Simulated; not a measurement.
**ZrSeS (model structure): second-harmonic generation and kin**

Aim: the second-order susceptibility of ZrSeS (model structure), which has no centre of inversion. The cell was made here by substitution or stacking, whether or not such a phase is known.

Method: DFT, PBE, plane-wave PAW, default files, scalar-relativistic, independent-particle optical response without local fields.

## (1) The starting structure

The cell holds 3 atoms: 1 Zr, 1 Se and 1 S. Cell: a = 3.611 Å, b = 3.611 Å, c = 29.845 Å, α = 90.0°, β = 90.0°, γ = 120.0°. All Ti replaced by Zr in a single layer of TiSeS. Vacuum lies along c. The height across the vacuum is the one that the program set for its solve, not the one typed.

## (2) Relaxation

The structure was built or cut out here, so it is relaxed before any spectrum is computed.

This step: DFT, PBE, plane-wave PAW, default files, scalar-relativistic, relaxation.

input.yaml reads:

```yaml
crystal:
  lattice:
    - [3.61058387, 0.0, 0.0]
    - [-1.80529194, 3.12685736, 0.0]
    - [0.0, 0.0, 18.92030911]
  atoms:
    - { symbol: Zr, position: [0.0, 0.0, 0.49288607] }
    - { symbol: Se, position: [0.66666667, 0.33333333, 0.57988003] }
    - { symbol: S, position: [0.33333333, 0.66666667, 0.42011997] }
  periodic: [true, true, false]
kpoints:
  mp_grid: { grid: [7, 7, 1] }
scf:
  occupations: { method: fermi_dirac, width: 0.05 }
hamiltonian:
  xc: pbe
  pseudopotentials: { kind: paw }
output:
  forces: true
  stress: true
relax:
  f_tol: 0.02
  max_steps: 50
  cell: {}
```

Launch:

```
dft run input.yaml --threads 4 --pin off --max-ram 8192MiB --backend cpu --events-out ev --progress --plain --runs-dir out
```

Numbers of over 12 decimals in the logs are rounded to 6 here.

Log:

```text
[...]
F+E_penalty+E_count = -10559.35380237 eV   max|allowed force component| = 4.821e-3 eV/Å   (the final SCF, on the basis selected at the relaxed cell)
  cell:  # Å, volume = 362.2790 Å³
    - [3.743841, 2.9932937239908534e-9, 0]
    - [-1.871921, 3.242261, 0]
    - [0, 0, 29.845419]
  atoms:
    - { symbol: Zr, position: [-2.181969206100178e-19, -1.0909846030501033e-19, 0.312668] }
    - { symbol: Se, position: [0.666667, 0.333333, 0.367515] }
    - { symbol: S, position: [0.333333, 0.666667, 0.266223] }
[key lines of the parts left out:]
SCF converged after 10 iterations
Free energy (F): -10559.353802 eV
Fermi energy:    -5.512618 eV
P = ½ c Tr σ = 0.0088 N/m
```

Wall time 4 s (4 threads of AMD EPYC 9R45, shared host); peak memory 0.68 GiB.

With the open boundary the program solves in a cell lengthened to 29.8 Å along the normal; volumes below are of that cell.

Step by step:

| step | energy less that of the first step (eV) | largest force component (eV/Å) | volume (Å³) |
| --- | --- | --- | --- |
| 1 | 0.0000 | 0.8375 | 336.95 |
| 2 | -0.0845 | 0.8452 | 360.22 |
| 3 | -0.1282 | 0.0872 | 367.20 |
| 4 | -0.1315 | 0.0260 | 362.81 |
| 5 | -0.1316 | 0.0047 | 362.28 |
| 6* | -0.1323 | 0.0048 | 362.28 |

Relaxation steps marked * repeat the geometry before them on a plane-wave basis chosen anew for their cell, so energy and pressure can jump there.

Forces are held to the 6 operations that the run works with; a distortion that breaks them can't arise in this run.

| cell as run | before | after | change |
| --- | --- | --- | --- |
| a (Å) | 3.611 | 3.744 | +3.7 % |
| b (Å) | 3.611 | 3.744 | +3.7 % |

The relaxed structure:

```cif
data_structure
_symmetry_space_group_name_H-M 'P 1'
_symmetry_Int_Tables_number 1
_cell_length_a 3.7438
_cell_length_b 3.7438
_cell_length_c 29.8454
_cell_angle_alpha 90.000
_cell_angle_beta 90.000
_cell_angle_gamma 120.000
_cell_volume 362.28
loop_
_atom_site_label
_atom_site_type_symbol
_atom_site_fract_x
_atom_site_fract_y
_atom_site_fract_z
_atom_site_occupancy
Zr1 Zr 0.00000 0.00000 0.31267 1
Se2 Se 0.66667 0.33333 0.36751 1
S3 S 0.33333 0.66667 0.26622 1
```

The relaxation ends with a largest force component of 0.0048 eV/Å.

## (3) Ground state and bands

The self-consistent density comes first; it also tells whether there is a gap, which decides the occupations and the need for a Drude term.

This step: DFT, PBE, plane-wave PAW, default files, scalar-relativistic, ground state.

input.yaml reads:

```yaml
crystal:
  lattice:
    - [3.7438410227, 3.0e-09, 0.0]
    - [-1.871920514, 3.2422614319, 0.0]
    - [0.0, 0.0, 29.8454194373]
  atoms:
    - { symbol: Zr, position: [0.0, 0.0, 0.3126678172] }
    - { symbol: Se, position: [0.6666666667, 0.3333333333, 0.3675145196] }
    - { symbol: S, position: [0.3333333333, 0.6666666667, 0.2662230562] }
  periodic: [true, true, false]
kpoints:
  mp_grid: { grid: [7, 7, 1] }
  band_path:
    path:
      - [0.0, 0.0, 0.0]
      - [0.5, 0.0, 0.0]
      - [0.33333333, 0.33333333, 0.0]
      - [0.0, 0.0, 0.0]
    npoints: 20
scf:
  occupations: { method: fermi_dirac, width: 0.05 }
  n_extra_bands: 7
hamiltonian:
  xc: pbe
  pseudopotentials: { kind: paw }
output:
  forces: true
  stress: true
  populations: true
  write_bands: true
  write_density: true
  write_potential: true
  elf: true
  volumetric_format: npy
```

Log:

```text
[...]
Crystal: 3 atoms, lattice volume = 362.279 Å³
Basis set: ecut = 420 eV, 7131 PW (Γ), exchange–correlation on 54×54×400 points (8 copies of the dense FFT grid, shifted against one another)
Bands: 24, of which v1, the nominal top of the filled ones, is band 17 counted from 1 (16 counted from 0)
[...]
k-points: 8 of 49 (time reversal used)
[...]
SCF 1 converged in 8 iterations: F = -10559.353802 eV  dr2 = 3.65e-9
[...]
SCF converged after 8 iterations
Free energy (F): -10559.353802 eV
[...]
Fermi energy:    -5.512596 eV
[...]
```

Elapsed: 2.4 s, on 4 threads; peak memory 0.83 GiB; 8.8 s of CPU time.

Read-outs, printed or worked out from the files:

```
free energy                  : -10559.3538 eV
Fermi energy                 : -5.513 eV
gap by band count            : 0.7731 eV
electrons                    : 34
symmetry operations          : 6
gap on the path              : 0.7412 eV
least direct gap on the path : 1.258 eV
```

There is a gap, 0.74 eV on the path.

## (4) Spectrum

With the density converged, the vertical transitions are summed over the zone.

This step: DFT, PBE, plane-wave PAW, default files, scalar-relativistic, independent-particle optical response without local fields.

input.yaml, the sections that differ from step 3:

```yaml
kpoints:
  mp_grid: { grid: [7, 7, 1] }
scf:
  occupations: { method: fixed }
output:
  optics:
    e_range: [0, 15]
    de: 0.05
    sigma: 0.1
    nscf_kmesh: { grid: [18, 18, 1] }
    bands: { spectra_wanted_up_to: 15 }
# crystal, hamiltonian: as in step 3
```

Log:

```text
[...]
Crystal: 3 atoms, lattice volume = 362.279 Å³
Basis set: ecut = 420 eV, 7131 PW (Γ)
Bands: 21, of which v1, the nominal top of the filled ones, is band 17 counted from 1 (16 counted from 0)
Symmetry: 6 space group operations
[...]
k-points: 8 of 49 (time reversal used)
[...]
SCF iter   1: F=—  HF=-10559.354189 eV  |F-HF|=—  |Δ(HF+E_count)|=         —  Δρ=8.68e-4  dr2=1.65e-2  ethr=1.77e-3  ⟨swp⟩=6.5  Hψ=842  notcnv=0  defer=16
[...]
SCF iter  11: F=-10559.353862 eV  HF=-10559.353862 eV  |F-HF|=1.09e-11  |Δ(HF+E_count)|=  1.22e-10  Δρ=2.88e-8  dr2=8.69e-12  ethr=1.00e-12  ⟨swp⟩=11.6  Hψ=821  notcnv=0
SCF 1 converged in 11 iterations: F = -10559.353862 eV  dr2 = 8.69e-12
[...]
NSCF: frozen V_eff on 37 k-points
[...]
output.optics: what the bands over the 78 summed would add to eps1, eps2 and the energy-loss function is held between a lower and an upper bound (5 Lanczos steps). eps1, eps2 and their loss function (loss_summed_bands) are given on every row as the summed bands alone make them. Along an axis, on a row where the two bounds hold the loss function to about 1 % of the greater of itself and 0.5 % of |1/eps|, its cell (loss_completed) is given, with the completed eps1 and eps2 that it is formed of (a cell that is left empty reads nan in the table and null in the record). The two bounds hold it so along every axis on all 301 rows up to 15.000 eV. [rest of the remark cut]
SCF converged after 11 iterations
Free energy (F): -10559.353862 eV
[...]
Internal energy: -10559.353862 eV  (E = F + TS)
E sigma→0 (E₀):  -10559.353862 eV
Fermi energy:    -5.871262 eV
[...]
--- Band table (eV; the first three rows and the last of 8) ---
  k-point 0: bands = [... 13 lower, -8.7118, -6.9739, -5.8713, -5.8713, -4.6129, -4.6129, -3.8049, -1.1434]
  k-point 1: bands = [... 13 lower, -8.6191, -7.1245, -6.5927, -6.3753, -4.5692, -4.0120, -3.4809, -1.8815]
  k-point 2: bands = [... 13 lower, -8.5001, -8.4697, -6.8282, -6.7281, -4.8801, -3.3710, -3.0954, -1.6573]
  k-point 7: bands = [... 13 lower, -8.8408, -8.0610, -7.9992, -7.4877, -3.9893, -3.4559, -3.0058, -1.5451]
```

Elapsed: 23 s, on 4 threads; peak memory 1.5 GiB.

Read-outs, printed or worked out from the files:

| Item | Value |
| --- | --- |
| static polarisability along x | 6.460 Å |
| onset (0.5 % absorbance, or the direct gap if higher) | 1.258 eV |
| strongest absorbance peak | 1.944 eV |
| peak absorbance | 18.85 % |
| least direct gap on the mesh | 1.258 eV |
| bands summed | 78 |
| spectra valid up to | 21.21 eV |
| program's estimate of the k-sum error in Im epsilon | 0.1 % |
| electrons in the f-sum | 20.92 |

The absorbance of the free sheet, E ∥ x or y has structure finer than the step of the table below, so its rows give means over 0.5 eV, whole bins alone (the curve runs from 0 to 15 eV). Peaks (eV: height): 1.95: 18.8, 4.00: 9.03, 5.35: 17.9, 7.30: 9.18, 8.65: 12.4, 12.25: 10.9.

Absorbance of the free sheet, E ∥ x or y against photon energy; means over each step:

| photon energy (eV) | absorbance of the free sheet, E ∥ x or y (%) |
| --- | --- |
| 0.5 | 0 |
| 1.0 | 0.172 |
| 1.5 | 4.42 |
| 2.0 | 14.4 |
| 2.5 | 5.48 |
| 3.0 | 2.82 |
| 3.5 | 4.25 |
| 4.0 | 8.25 |
| 4.5 | 10.3 |
| 5.0 | 14.8 |
| 5.5 | 16.2 |
| 6.0 | 13.7 |
| 6.5 | 8.10 |
| 7.0 | 6.63 |
| 7.5 | 8.10 |
| 8.0 | 7.36 |
| 8.5 | 9.15 |
| 9.0 | 9.35 |
| 9.5 | 8.60 |
| 10.0 | 8.99 |
| 10.5 | 7.59 |
| 11.0 | 7.45 |
| 11.5 | 8.46 |
| 12.0 | 8.35 |
| 12.5 | 8.67 |
| 13.0 | 8.19 |
| 13.5 | 5.70 |
| 14.0 | 5.09 |
| 14.5 | 5.73 |

## (5) Second-order susceptibility

Perturbation theory gives the static χ(2) as a third derivative of the energy, with local fields and without empty bands; it vanishes with a centre of inversion.

This step: DFT, PBE, plane-wave PAW, default files, scalar-relativistic, static second-order response by perturbation theory.

input.yaml: that of step 4 with these lines changed.

```diff
@@ -17,8 +17,3 @@
   pseudopotentials: { kind: paw }
-output:
-  optics:
-    e_range: [0, 15]
-    de: 0.05
-    sigma: 0.1
-    nscf_kmesh: { grid: [18, 18, 1] }
-    bands: { spectra_wanted_up_to: 15 }
+dielectric:
+  raman: true
```

Log:

```text
[...]
Crystal: 3 atoms, lattice volume = 362.279 Å³
Basis set: ecut = 420 eV, 7131 PW (Γ), exchange–correlation on 54×54×400 points (8 copies of the dense FFT grid, shifted against one another)
Bands: 21, of which v1, the nominal top of the filled ones, is band 17 counted from 1 (16 counted from 0)
[...]
k-points: 16 of 49 (irreducible under 2 space group operations, time reversal used)
[...]
SCF 1 converged in 10 iterations: F = -10559.353796 eV  dr2 = 3.06e-11
[...]
DFPT response loops at Γ: preconditioner auto → none (the input reference at scf.mixing.eps_inf says where Resta's filter doesn't serve); β = 0.50; Broyden in place of MSR1
[...]
Bands: 18, of which v1, the nominal top of the filled ones, is band 17 counted from 1 (16 counted from 0)
k-points: 136
[...]
SCF 1 converged in 8 iterations: F = -10559.354373 eV  dr2 = 6.62e-12
[...]
SCF converged after 10 iterations
Free energy (F): -10559.353796 eV
[...]
Fermi energy:    -5.871332 eV
[...]
ε∞ (high-frequency dielectric tensor):
[...]
α∞ (the layer's polarisability for a field applied outside it; Å, Gaussian; ε∞ is over the cell's 29.845 Å):
[...]
solved inside a basis spanned on kpoints, on 16×16×2 k-points transformed towards the longest dipole: ε∞ is read to err by 1.3e-2, Z* by 6.1e-2 e (field_mesh: kpoints solves on kpoints); Z* is corrected for what the basis lacks
[...]
```

Run time: 4 min. Hardware: 4 threads; peak memory 2.7 GiB.

This step gave:

* largest chi(2) component at low energy: 166.9 nm pm/V

Static second-order susceptibility; symmetry ties some of these components together, cell value times cell height. Chi2, by row:

| component | χ(2) (nm·pm/V) |
| --- | --- |
| xxy | 166.9 |
| xxz | 8.68 |
| yyy | -166.9 |
| yyz | 8.68 |

## (6) Summary of results

| Property | Result |
| --- | --- |
| gap on the path | 0.741 eV |
| least direct gap on the path | 1.26 eV |
| static polarisability along x | 6.46 Å |
| onset (0.5 % absorbance, or the direct gap if higher) | 1.26 eV |
| strongest absorbance peak | 1.94 eV |
| peak absorbance | 18.8 % |
| largest chi(2) component at low energy (second-order susceptibility) | 167 nm pm/V |

The largest component at low energy is 167 nm pm/V. In the base spectrum excitons and phonon-assisted transitions are missing, and so are local fields; PBE gaps are as a rule too small, which pulls the onset down and the polarisability up. In the base run ε includes the program's bounded estimate of what the bands above those summed add. In the base run the cell is 29.8 Å high, and the in-plane polarisability is (ε − 1) times that height over 4π; a run in another cell uses its own height.

[Logs are printed without paths, hosts, clocks, repeated set-up lines and the standing remarks that a program may print on its own settings, such as how far it seeks lower states.]

[Hosts, paths, dates, database ids (printed as entryN), source tags and the programs' standing remarks are cut or masked in the printed files.]
